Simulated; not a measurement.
## In_Al (−1) in a 72-atom cell of AlN (P6_3mc)

Wanted: the geometry of In_Al at charge −1 in AlN (P6_3mc), and the states that it brings. We take a cell of 72 host atoms with 1 Al taken out and 1 In put in.

Calculated with an electronic-structure code; plane-wave PAW DFT, r2SCAN and HSE06; relaxation and single points of a defect supercell at fixed charge in a uniform background.

### Step 1. The starting structure

The cell holds 72 atoms: 35 Al, 36 N and 1 In. Its edges and angles: a = 9.320 Å, b = 9.320 Å, c = 9.956 Å, α = 90.0°, β = 90.0°, γ = 120.0°. It derives from AlN (space group P6_3mc). Nearest the centre at fractional (0.444, 0.556, 0.500): In34 at 0.00 Å, N11 at 1.89 Å, N43 at 1.89 Å, N35 at 1.89 Å, N40 at 1.90 Å, Al9 at 3.07 Å, Al13 at 3.07 Å, Al41 at 3.07 Å. The cell carries charge −1.

Coordinates:

```xyz
72
Lattice="9.3196 0.0000 0.0000 -4.6598 8.0710 0.0000 0.0000 0.0000 9.9565" Properties=species:S:1:pos:R:3 pbc="T T T"
Al    1.5533    0.8968    2.4852
Al    0.0000    1.7936    4.9743
N     1.5533    0.8968    4.3848
N     0.0000    1.7936    1.8957
Al    1.5533    0.8968    7.4634
Al    0.0000    1.7936    9.9525
N     1.5533    0.8968    9.3631
N     0.0000    1.7936    6.8739
Al    0.0000    3.5871    2.4852
Al   -1.5533    4.4839    4.9743
N     0.0000    3.5871    4.3848
N    -1.5533    4.4839    1.8957
Al    0.0000    3.5871    7.4634
Al   -1.5533    4.4839    9.9525
N     0.0000    3.5871    9.3631
N    -1.5533    4.4839    6.8739
Al   -1.5533    6.2774    2.4852
Al   -3.1065    7.1742    4.9743
N    -1.5533    6.2774    4.3848
N    -3.1065    7.1742    1.8957
Al   -1.5533    6.2774    7.4634
Al   -3.1065    7.1742    9.9525
N    -1.5533    6.2774    9.3631
N    -3.1065    7.1742    6.8739
Al    4.6598    0.8968    2.4852
Al    3.1065    1.7936    4.9743
N     4.6598    0.8968    4.3848
N     3.1065    1.7936    1.8957
Al    4.6598    0.8968    7.4634
Al    3.1065    1.7936    9.9525
N     4.6598    0.8968    9.3631
N     3.1065    1.7936    6.8739
Al    3.1065    3.5871    2.4852
In    1.5533    4.4839    4.9743
N     3.1065    3.5871    4.3848
N     1.5533    4.4839    1.8957
Al    3.1065    3.5871    7.4634
Al    1.5533    4.4839    9.9525
N     3.1065    3.5871    9.3631
N     1.5533    4.4839    6.8739
Al    1.5533    6.2774    2.4852
Al    0.0000    7.1742    4.9743
N     1.5533    6.2774    4.3848
N     0.0000    7.1742    1.8957
Al    1.5533    6.2774    7.4634
Al    0.0000    7.1742    9.9525
N     1.5533    6.2774    9.3631
N     0.0000    7.1742    6.8739
Al    7.7663    0.8968    2.4852
Al    6.2130    1.7936    4.9743
N     7.7663    0.8968    4.3848
N     6.2130    1.7936    1.8957
Al    7.7663    0.8968    7.4634
Al    6.2130    1.7936    9.9525
N     7.7663    0.8968    9.3631
N     6.2130    1.7936    6.8739
Al    6.2130    3.5871    2.4852
Al    4.6598    4.4839    4.9743
N     6.2130    3.5871    4.3848
N     4.6598    4.4839    1.8957
Al    6.2130    3.5871    7.4634
Al    4.6598    4.4839    9.9525
N     6.2130    3.5871    9.3631
N     4.6598    4.4839    6.8739
Al    4.6598    6.2774    2.4852
Al    3.1065    7.1742    4.9743
N     4.6598    6.2774    4.3848
N     3.1065    7.1742    1.8957
Al    4.6598    6.2774    7.4634
Al    3.1065    7.1742    9.9525
N     4.6598    6.2774    9.3631
N     3.1065    7.1742    6.8739
```

Known beforehand: the electronic dielectric constant, (4.49, 4.49, 4.72), and the static one, (8.15, 8.15, 9.65), computed on the host (DFPT, PBEsol, on the r2SCAN cell), and a cell off the functional's own equilibrium shifts the ionic part.

The cell's shortest repeat is 9.3 Å.

The total moment is held at 1 μB.

### Step 2. Relaxing the atoms, r2SCAN

Random displacements of about 0.05 Å break the site symmetry at the start, so that the relaxation can reach a distorted minimum if there is one. Forces are taken at one point at (¼, ¼, ¼). The cell holds 1 electron more than the neutral one, with a uniform background that keeps it neutral on the whole. The electron count is odd, so at least one spin is unpaired; this run locks the moment at 1 μB.

qm1_M1.relax/input.yaml

```yaml
crystal:
  lattice:
    - [3.10652185, 3.0e-08, 0.0]
    - [-1.55326095, 2.69032682, 0.0]
    - [0.0, 0.0, 4.97823886]
  atoms:
    - { symbol: Al, position: [0.666667, 0.333333, 0.499203] }
    - { symbol: Al, position: [0.333333, 0.666667, 0.999203] }
    - { symbol: "N", position: [0.666667, 0.333333, 0.880797] }
    - { symbol: "N", position: [0.333333, 0.666667, 0.380797] }
  supercell: [3, 3, 2]
  defects: [{ substitution: { at: 33, symbol: In } }]
total_charge: -1
basis:
  ecutwfc: 500
  xc_grid: 2
hamiltonian:
  xc: r2scan
  pseudopotentials: { kind: paw, paw: { folder: soft_1 } }
kpoints:
  mp_grid: { grid: [1, 1, 1], shift: [0.25, 0.25, 0.25] }
magnetization:
  spin_polarized: true
  initial_magnetization: 1
  spin_locking: { lock_magnetization: hard }
scf:
  occupations: { method: fixed }
  max_iter: 100
output:
  forces: true
  charged_corrections:
    epsilon: [4.49, 4.49, 4.72]
    static_epsilon: [8.15, 8.15, 9.65]
    defect_position: [0.444444, 0.555556, 0.499602]
relax:
  f_tol: 0.02
  max_steps: 60
  random_displacement: { amplitude: 0.05, seed: 5754 }
checkpoint:
  write: "../qm1_M1.relax.run"
  compress: false
  write_wavefunctions: true
  write_every: 100000
```

Started as:

```sh
dft run input.yaml --threads 8 --pin off --max-ram 18841MiB --backend cpu --events-out ev --progress --plain --runs-dir out
```

Numbers of over 12 decimals in the logs are rounded to 6 here.

What it wrote:

```text
[... repeated set-up lines and file paths are left out, and long positions are rounded to six places ...]
Warning: This run holds its total moment fixed (magnetization.spin_locking.lock_magnetization: hard) and mixes its density by anderson or broyden (scf.mixing.algorithm, typed or taken by auto). [...]
Engine: dft, aarch64-unknown-linux-gnu
Pseudopotentials: kind: paw
Pseudopotential: Al, paw, valence charge 3, recommended cutoff 500 eV (meta_gga), soft_1/Al.paw
Pseudopotential: N, paw, valence charge 5, recommended cutoff 500 eV (meta_gga), soft_1/N.paw
Pseudopotential: In, paw, valence charge 13, recommended cutoff 500 eV (meta_gga), soft_1/In.paw
Functional definition: r2SCAN
  parameter k0 = 0.174
  parameter k1 = 0.065
  parameter a1 = 4.9479
  exchange = r2scan_x(k0 = k0, k1 = k1, a1 = a1)
  correlation = r2scan_c
Crystal: 72 atoms, lattice volume = 748.907 Å³
Basis set: ecut = 500 eV, 18913 PW (Γ), exchange–correlation on 144×144×150 points (8 copies of the dense FFT grid, shifted against one another)
Bands: 222, of which v1, the nominal top of the filled ones, is band 150 counted from 1 (149 counted from 0)
Symmetry: 1 space group operations
k-points: 1
Non-local potential: Al, projectors of the file, l = 0: 2, l = 1: 2, l = 2: 1
Non-local potential: N, projectors of the file, l = 0: 2, l = 1: 2, l = 2: 1
Non-local potential: In, projectors of the file, l = 0: 2, l = 1: 2, l = 2: 2, l = 3: 1
PAW form: soft (Blöchl's): semilocal exchange-correlation on the pseudo side does not see the compensation charge
PAW frozen core: Al, regenerated for the run's functional (the file was generated under x = pbe(κ = 0.804, μ = 0.219515), c = pbe(β = 0.066725))
PAW frozen core: N, regenerated for the run's functional (the file was generated under x = pbe(κ = 0.804, μ = 0.219515), c = pbe(β = 0.066725))
PAW frozen core: In, regenerated for the run's functional (the file was generated under x = pbe(κ = 0.804, μ = 0.219515), c = pbe(β = 0.066725))
PAW one-centre angular grid: Al, 302 points (default); XC on 160 Gauss nodes
PAW one-centre angular grid: N, 302 points (default); XC on 160 Gauss nodes
PAW one-centre angular grid: In, 590 points (default); XC on 160 Gauss nodes
Initial density: superposition of atomic densities (chi_scale 0.1, normalization cell, long waves kept (reshape's long-wave potential 0.23 eV rms))
Starting moments: Σ|m| = 1 μB on 72 of 72 sites
Initial wavefunctions: pseudopotential atomic-orbital guess
Functional: x = r2scan, c = r2scan; τ floored in thin density (d = 2e-4 eV/Å³)
SCF iter   1: F=—  HF=-38512.049924 eV  |F-HF|=—  |Δ(HF+E_count)|=         —  Δρ=6.58e-2 (↑6.58e-2 ↓6.58e-2)  dr2=1.61e2  dr2_τ=4.82e0  dr2_m=1.23e-2  M=1.000 μB ∫|m|=1.002 μB  β_m=1.20  ethr=3.10e-3  ⟨swp⟩=4.0  Hψ=1518  notcnv=0  defer=134
preconditioner: auto → Resta (q_TF=auto, 2.341 Å⁻¹)  ε∞=3.3  [insulator: Δε(μ)=0.744 eV  Ē_g=15.513 eV  n_scr=162 (ndim 8)  ℏωp=23.5 eV  f_vac=0.000  ε∞_Penn≈3.3]
spin=Collinear: Resta preconditioning applied to the charge; magnetization (m = ρ↑ − ρ↓) channel mixes plain (no charge-response kernel on spin).
SCF iter   2: F=—  HF=-38480.636482 eV  |F-HF|=—  |Δ(HF+E_count)|=    3.14e1  Δρ=3.44e-2 (↑3.44e-2 ↓3.43e-2)  dr2=4.38e1  dr2_τ=3.57e-1  dr2_m=7.56e-4  M=1.000 μB ∫|m|=1.067 μB  β_m=1.20  ethr=3.10e-3  ⟨swp⟩=3.0  Hψ=784  notcnv=0  defer=137  κ⁻¹=1.0e0(r=1)
SCF iter   3: F=—  HF=-38476.439098 eV  |F-HF|=—  |Δ(HF+E_count)|=    4.20e0  Δρ=1.75e-2 (↑1.75e-2 ↓1.73e-2)  dr2=5.58e0  dr2_τ=5.89e-2  dr2_m=4.79e-3  M=1.000 μB ∫|m|=1.089 μB  β_m=1.20  ethr=3.10e-3  ⟨swp⟩=3.0  Hψ=647  notcnv=0  defer=133  κ⁻¹=6.2e-2(r=2)
SCF iter   4: F=—  HF=-38477.071372 eV  |F-HF|=—  |Δ(HF+E_count)|=   6.32e-1  Δρ=1.20e-2 (↑1.20e-2 ↓1.17e-2)  dr2=2.06e0  dr2_τ=3.09e-2  dr2_m=2.44e-3  M=1.000 μB ∫|m|=1.083 μB  β_m=1.20  ethr=1.87e-3  ⟨swp⟩=2.0  Hψ=466  notcnv=0  defer=139  κ⁻¹=6.2e-3(r=3)
SCF iter   5: F=—  HF=-38477.216735 eV  |F-HF|=—  |Δ(HF+E_count)|=   1.45e-1  Δρ=1.75e-3 (↑1.75e-3 ↓1.69e-3)  dr2=7.53e-2  dr2_τ=9.25e-4  dr2_m=4.87e-3  M=1.000 μB ∫|m|=1.264 μB  β_m=1.20  ethr=6.90e-4  ⟨swp⟩=3.5  Hψ=580  notcnv=0  defer=140  κ⁻¹=4.9e-4(r=4)
SCF iter   6: F=—  HF=-38477.252467 eV  |F-HF|=—  |Δ(HF+E_count)|=   3.57e-2  Δρ=1.08e-3 (↑1.08e-3 ↓9.56e-4)  dr2=3.29e-2  dr2_τ=3.09e-4  dr2_m=4.45e-4  M=1.000 μB ∫|m|=1.140 μB  β_m=1.20  ethr=2.52e-5  ⟨swp⟩=3.0  Hψ=616  notcnv=0  defer=141  κ⁻¹=2.1e-4(r=5)
SCF iter   7: F=—  HF=-38477.253690 eV  |F-HF|=—  |Δ(HF+E_count)|=   1.22e-3  Δρ=7.18e-4 (↑7.18e-4 ↓6.55e-4)  dr2=1.94e-2  dr2_τ=1.14e-4  dr2_m=8.63e-5  M=1.000 μB ∫|m|=1.118 μB  β_m=1.20  ethr=1.10e-5  ⟨swp⟩=3.0  Hψ=535  notcnv=0  defer=141  κ⁻¹=4.0e-5(r=6)
SCF iter   8: F=—  HF=-38477.253533 eV  |F-HF|=—  |Δ(HF+E_count)|=   1.57e-4  Δρ=3.79e-4 (↑3.51e-4 ↓3.79e-4)  dr2=4.84e-3  dr2_τ=3.10e-5  dr2_m=8.21e-5  M=1.000 μB ∫|m|=1.130 μB  β_m=1.20  ethr=6.49e-6  ⟨swp⟩=3.0  Hψ=535  notcnv=0  defer=141  κ⁻¹=1.8e-5(r=7)
SCF iter   9: F=—  HF=-38477.254040 eV  |F-HF|=—  |Δ(HF+E_count)|=   5.07e-4  Δρ=2.38e-4 (↑2.38e-4 ↓2.25e-4)  dr2=1.61e-3  dr2_τ=1.26e-5  dr2_m=5.38e-5  M=1.000 μB ∫|m|=1.125 μB  β_m=1.20  ethr=1.62e-6  ⟨swp⟩=2.5  Hψ=712  notcnv=0  defer=141  κ⁻¹=8.1e-6(r=8)
SCF iter  10: F=—  HF=-38477.254398 eV  |F-HF|=—  |Δ(HF+E_count)|=   3.58e-4  Δρ=1.73e-4 (↑1.73e-4 ↓1.54e-4)  dr2=8.15e-4  dr2_τ=6.23e-6  dr2_m=1.65e-5  M=1.000 μB ∫|m|=1.120 μB  β_m=1.20  ethr=5.38e-7  ⟨swp⟩=2.5  Hψ=565  notcnv=0  defer=141  κ⁻¹=6.0e-6(r=8)
SCF iter  11: F=—  HF=-38477.254479 eV  |F-HF|=—  |Δ(HF+E_count)|=   8.06e-5  Δρ=9.92e-5 (↑9.92e-5 ↓9.76e-5)  dr2=2.42e-4  dr2_τ=2.34e-6  dr2_m=3.22e-6  M=1.000 μB ∫|m|=1.121 μB  β_m=1.20  ethr=2.73e-7  ⟨swp⟩=2.0  Hψ=528  notcnv=0  defer=141  κ⁻¹=2.2e-5(r=8)
SCF iter  12: F=—  HF=-38477.254514 eV  |F-HF|=—  |Δ(HF+E_count)|=   3.53e-5  Δρ=3.13e-5 (↑3.11e-5 ↓3.13e-5)  dr2=2.45e-5  dr2_τ=2.35e-7  dr2_m=9.82e-7  M=1.000 μB ∫|m|=1.122 μB  β_m=1.20  ethr=8.09e-8  ⟨swp⟩=2.5  Hψ=528  notcnv=0  defer=141  κ⁻¹=9.4e-6(r=8)
SCF iter  13: F=—  HF=-38477.254519 eV  |F-HF|=—  |Δ(HF+E_count)|=   5.12e-6  Δρ=1.89e-5 (↑1.89e-5 ↓1.51e-5)  dr2=1.04e-5  dr2_τ=7.46e-8  dr2_m=4.95e-7  M=1.000 μB ∫|m|=1.122 μB  β_m=1.20  ethr=3.34e-9  ⟨swp⟩=3.5  Hψ=1051  notcnv=0  κ⁻¹=9.9e-5(r=8)
SCF iter  14: F=—  HF=-38477.254519 eV  |F-HF|=—  |Δ(HF+E_count)|=   3.34e-7  Δρ=1.22e-5 (↑1.22e-5 ↓8.92e-6)  dr2=3.74e-6  dr2_τ=3.46e-8  dr2_m=1.84e-7  M=1.000 μB ∫|m|=1.122 μB  β_m=1.20  ethr=3.34e-9  ⟨swp⟩=3.5  Hψ=975  notcnv=0  κ⁻¹=9.6e-5(r=8)
[...]
SCF iter   2: F=—  HF=-38481.949059 eV  |F-HF|=—  |Δ(HF+E_count)|=   4.91e-4  Δρ=3.19e-5 (↑3.17e-5 ↓3.19e-5)  dr2=3.29e-5  dr2_τ=1.18e-7  dr2_m=2.06e-8  M=1.000 μB ∫|m|=1.146 μB  β_m=1.20  ethr=2.50e-8  ⟨swp⟩=2.0  Hψ=687  notcnv=0  defer=130  κ⁻¹=1.0e0(r=1)
SCF iter   3: F=—  HF=-38481.949053 eV  |F-HF|=—  |Δ(HF+E_count)|=   5.91e-6  Δρ=1.65e-5 (↑1.65e-5 ↓1.65e-5)  dr2=8.70e-6  dr2_τ=4.25e-8  dr2_m=6.34e-9  M=1.000 μB ∫|m|=1.146 μB  β_m=1.20  ethr=1.10e-8  ⟨swp⟩=2.0  Hψ=541  notcnv=0  defer=130  κ⁻¹=1.3e-1(r=2)
SCF iter   4: F=—  HF=-38481.949052 eV  |F-HF|=—  |Δ(HF+E_count)|=   1.19e-6  Δρ=6.71e-6 (↑6.53e-6 ↓6.71e-6)  dr2=1.42e-6  dr2_τ=9.38e-9  dr2_m=2.51e-9  M=1.000 μB ∫|m|=1.146 μB  β_m=1.20  ethr=2.91e-9  ⟨swp⟩=2.0  Hψ=541  notcnv=0  defer=130  κ⁻¹=6.9e-3(r=3)
SCF iter   5: F=—  HF=-38481.949052 eV  |F-HF|=—  |Δ(HF+E_count)|=   2.31e-8  Δρ=2.77e-6 (↑2.77e-6 ↓2.74e-6)  dr2=2.08e-7  dr2_τ=1.24e-9  dr2_m=1.71e-9  M=1.000 μB ∫|m|=1.146 μB  β_m=1.20  ethr=4.74e-10  ⟨swp⟩=2.0  Hψ=508  notcnv=0  defer=130  κ⁻¹=1.0e-3(r=4)
SCF iter   6: F=—  HF=-38481.949052 eV  |F-HF|=—  |Δ(HF+E_count)|=   1.30e-8  Δρ=1.45e-6 (↑1.43e-6 ↓1.45e-6)  dr2=5.37e-8  dr2_τ=4.02e-10  dr2_m=5.09e-10  M=1.000 μB ∫|m|=1.146 μB  β_m=1.20  ethr=3.34e-11  ⟨swp⟩=3.5  Hψ=1033  notcnv=0  κ⁻¹=5.4e-4(r=5)
SCF iter   7: F=-38481.949052 eV  HF=-38481.949052 eV  |F-HF|=1.92e-9  |Δ(HF+E_count)|=   7.92e-9  Δρ=4.61e-7 (↑4.49e-7 ↓4.61e-7)  dr2=4.72e-9  dr2_τ=4.35e-11  dr2_m=6.60e-11  M=1.000 μB ∫|m|=1.146 μB  ethr=1.80e-11  ⟨swp⟩=3.0  Hψ=978  notcnv=0
SCF 15 converged in 7 iterations: F = -38481.949052 eV  dr2 = 4.72e-9
relax step  15: F+E_penalty+E_count = -38481.94905225 eV  Δ(F+E_penalty+E_count) = -9.728e-5 eV  max|allowed force component| = 5.899e-3 eV/Å  Δτ_max = 0.0012 Å  (7 SCF iters, accepted)
NSCF: frozen V_eff on 1 k-points
the band table was solved once a step of the walk had ended and its energy, with any forces and stress, was formed, with the checks that follow a solve (2372 applications of the Hamiltonian). They found nothing against the state; [...]
iter 1 solved again at ethr=1.58e-12 eV; its pass at ethr=3.10e-3 eV (dr2=4.72e-9 eV) is discarded
SCF iter   1: F=—  HF=-38481.949052 eV  |F-HF|=—  |Δ(HF+E_count)|=         —  Δρ=4.60e-7 (↑4.49e-7 ↓4.60e-7)  dr2=4.72e-9  dr2_τ=4.34e-11  dr2_m=6.58e-11  M=1.000 μB ∫|m|=1.146 μB  β_m=1.20  ethr=1.58e-12  ⟨swp⟩=2.5  Hψ=1536  notcnv=0
SCF iter   2: F=-38481.949052 eV  HF=-38481.949052 eV  |F-HF|=1.19e-9  |Δ(HF+E_count)|=   1.32e-9  Δρ=3.31e-7 (↑3.30e-7 ↓3.31e-7)  dr2=2.61e-9  dr2_τ=2.04e-11  dr2_m=3.25e-12  M=1.000 μB ∫|m|=1.146 μB  ethr=1.58e-12  ⟨swp⟩=2.0  Hψ=710  notcnv=0
SCF 16 converged in 2 iterations: F = -38481.949052 eV  dr2 = 2.61e-9
NSCF: frozen V_eff on 1 k-points
the band table was solved once a step of the walk had ended and its energy, with any forces and stress, was formed, with the checks that follow a solve (1595 applications of the Hamiltonian). They found nothing against the state; [...]
SCF converged after 2 iterations
Stability not checked: this state was not tested for a lower state beside it, because the mixer in use, unlike msr1, does not test its closes by its own steps (another_mixer; see scf.mixing.algorithm and scf.lower_state_search)
Magnetization: 1.0000 μB (150.0000 up, 149.0000 down)
Absolute magnetization: 1.1560 μB (∫|ρ↑−ρ↓|, with the PAW one-centre terms)
Spin contamination: 0.0049 ħ² per cell (⟨S²⟩ above its minimum at these occupations)
Per-site moments (μB) at R_I (Å): [(5.8691361067714306e-5, 0.774439), (0.000173596, 0.751028), (0.00117087, 0.777118), [... 69 left out ...]
Free energy (F): -38481.949052 eV
Harris-Foulkes:  -38481.949052 eV  (|F-HF|=1.19e-9)
Internal energy: -38481.949052 eV  (E = F + TS)
E sigma→0 (E₀):  -38481.949052 eV
Fermi energy:    11.515588 (↑ 11.515588, ↓ 7.180889) eV
--- Per-component energies (eV) ---
  E_band       = 431.616401
  E_kinetic    = 5905.017885
  E_local      = -8895.930287  (includes V_loc(G=0)·N_el)
  E_nonlocal   = 1895.898266
  E_hartree    = 3398.204009
  E_xc         = -3577.332062
  E_vxc        = -4326.905596  (∫ρ·V_xc dr)
  E_paw        = -25544.619139  (= ΣΔE_a)
  E_vpaw       = -1175.315723  (= ΣTr[D̂ρ^β])
  E_aug_tail   = 0.000256  (compensation charges beyond the density's cutoff)
  E_vtau       = 232.443619  (kinetic-family band-sum trace: ∫τ·v_τ [+ j·A + Jᵃ·Aᵃ] dr)
  E_ewald      = -11660.985413
  E_core_change = -2.202567  (= ΣΔE_core)
  E_smearing   = -0.000000  (= −TS)
  E_closure    = -0.000000  (closes the sum)
  E_deformation_potential = -17.464263  (in the stress; not in F)
  Σ components = -38481.949052   (vs F -38481.949052, Δ=0.00e0)
--- Forces (eV/Å), atoms counted from 1 ---
  atom   1  Al     0.00020398     0.00155807     0.00148324
  atom   2  Al     0.00162099     0.00265469    -0.00074269
  [... 6 atoms left out ...]
  atom   9  Al     0.00062474    -0.00146852     0.00415283
  [... 1 atom left out ...]
  atom  11  N     -0.00093468    -0.00124278    -0.00234514
  [... 1 atom left out ...]
  atom  13  Al     0.00084444     0.00015796    -0.00029441
  [... 19 atoms left out ...]
  atom  33  Al    -0.00032931    -0.00042500     0.00332040
  atom  34  In    -0.00140985    -0.00255863    -0.00584554
  atom  35  N      0.00181400     0.00102044    -0.00219031
  [... 4 atoms left out ...]
  atom  40  N      0.00061643    -0.00103774     0.00576495
  atom  41  Al     0.00081677    -0.00032875    -0.00176867
  [... 1 atom left out ...]
  atom  43  N      0.00237866    -0.00055577    -0.00257499
  [... 1 atom left out ...]
  atom  45  Al    -0.00031815     0.00027599     0.00210767
  [... 27 atoms left out ...]
  max |Σ_I F_I| component: 9.91e-3 eV/Å
--- Charged-cell corrections in eV (Makov–Payne, q = -1.000 e, ε = [8.150, 8.150, 9.650]) ---
  F (periodic)     = -38481.949052  (uncorrected; the corrections below are reported, never added to it)
  E_corr1          = +0.262777  (monopole, q²α_M/2ε̄L, of the cell on which ε is isotropic)
  F Makov-Payne    = -38481.686275  (F + E_corr1; no measured alignment; for a localised charge, not one spread in a band: unchecked)
  no potential alignment in this run, which stands beside a crystal: run the host's input off dft write-host-input, and read the two finished runs by dft place-levels (neither reads a slab, a wire or a sheet, whose cell leaves a vacuum)
--- Band table (eV) ---
  k-point 0 ↑: bands = ["-8.6032", "-8.2884", "-8.2696", "-8.1356", [... 214 left out ...] "18.1618", "18.2004", "18.2394", "18.5662"]
  k-point 0 ↓: bands = ["-8.5901", "-8.2813", "-8.2465", "-8.1194", [... 214 left out ...] "18.1824", "18.2305", "18.2861", "18.6138"]
--- Relaxed structure (15 steps of the walk, 14 accepted, 0 SCFs on fresh bases) ---
  F+E_penalty+E_count = -38481.94905225 eV   max|allowed force component| = 5.899e-3 eV/Å
  atoms:
    - { symbol: Al, position: [0.221765, 0.110258, 0.249266] }
    - { symbol: Al, position: [0.107320, 0.218591, 0.497907] }
    [... 6 atoms left out ...]
    - { symbol: Al, position: [0.217450, 0.440763, 0.240112] }
    [... 1 atom left out ...]
    - { symbol: N, position: [0.189236, 0.422922, 0.422777] }
    [... 1 atom left out ...]
    - { symbol: Al, position: [0.220522, 0.443581, 0.754890] }
    [... 19 atoms left out ...]
    - { symbol: Al, position: [0.555435, 0.444228, 0.247590] }
    - { symbol: In, position: [0.434448, 0.565465, 0.505025] }
    - { symbol: N, position: [0.560850, 0.438848, 0.435900] }
    [... 4 atoms left out ...]
    - { symbol: N, position: [0.447165, 0.552167, 0.726685] }
    - { symbol: Al, position: [0.558986, 0.782298, 0.240064] }
    [... 1 atom left out ...]
    - { symbol: N, position: [0.576952, 0.810682, 0.422647] }
    [... 1 atom left out ...]
    - { symbol: Al, position: [0.555979, 0.778984, 0.754768] }
    [... 27 atoms left out ...]
```

It took 3.2 min on 8 threads of Arm Neoverse V2, shared host; peak memory 2.8 GiB; 25 min of CPU time.

The steps of the relaxation:

```
step  energy less that of the first step (eV)  largest force component (eV/Å)
   1                                   0.0000                          6.3711
   2                                  -3.2611                          2.2456
   3                                  -4.4806                          0.9406
   4                                  -4.5953                          0.2922
   5                                  -4.5895                          0.6953
   6                                  -4.6413                          0.1199
   7                                  -4.6489                          0.2368
   8                                  -4.6603                          0.1389
   9                                  -4.6747                          0.1309
  10                                  -4.6804                          0.0779
  11                                  -4.6874                          0.0927
  12                                  -4.6913                          0.0910
  13                                  -4.6939                          0.0290
  14                                  -4.6944                          0.0209
  15                                  -4.6945                          0.0059
```

Relaxation step 5 was tried and not accepted.

The atoms that moved most (Å, from the sites as typed, ahead of the random displacement, the mean shift of all atoms taken out):

```
atom      dx      dy      dz  length
 N40   0.041  -0.026   0.367   0.370
 N43   0.046   0.267  -0.171   0.321
 N11  -0.207  -0.172  -0.170   0.318
In34  -0.139   0.081   0.059   0.172
Al41   0.011   0.038  -0.090   0.098
 Al9  -0.027  -0.028  -0.089   0.097
Al37   0.044  -0.026   0.081   0.096
 N35   0.076  -0.044  -0.039   0.096
```

The largest force component ends at 0.0059 eV/Å, within the tolerance of 0.02 eV/Å. The energy fell by 4.69 eV, counted from the randomly displaced start.

Neighbours of In34 at the end:

```
atom  distance (Å)
 N11         2.150
 N43         2.150
 N35         2.155
 N40         2.217
Al42         2.929
Al10         2.930
Al45         3.028
Al13         3.031
```

[end of part 1 of 3]

[Logs are printed without paths, hosts, clocks, repeated set-up lines and the standing remarks that a program may print on its own settings, such as how far it seeks lower states.]

[Hosts, paths, dates, database ids (printed as entryN), source tags and the programs' standing remarks are cut or masked in the printed files.]

[A defect's name tells the site on which it was built; relaxed atoms can leave that site.]

[For some hosts the program warned that the k-mesh of the response run may be too coarse for force constants and the static dielectric constant; such warnings are not shown here.]
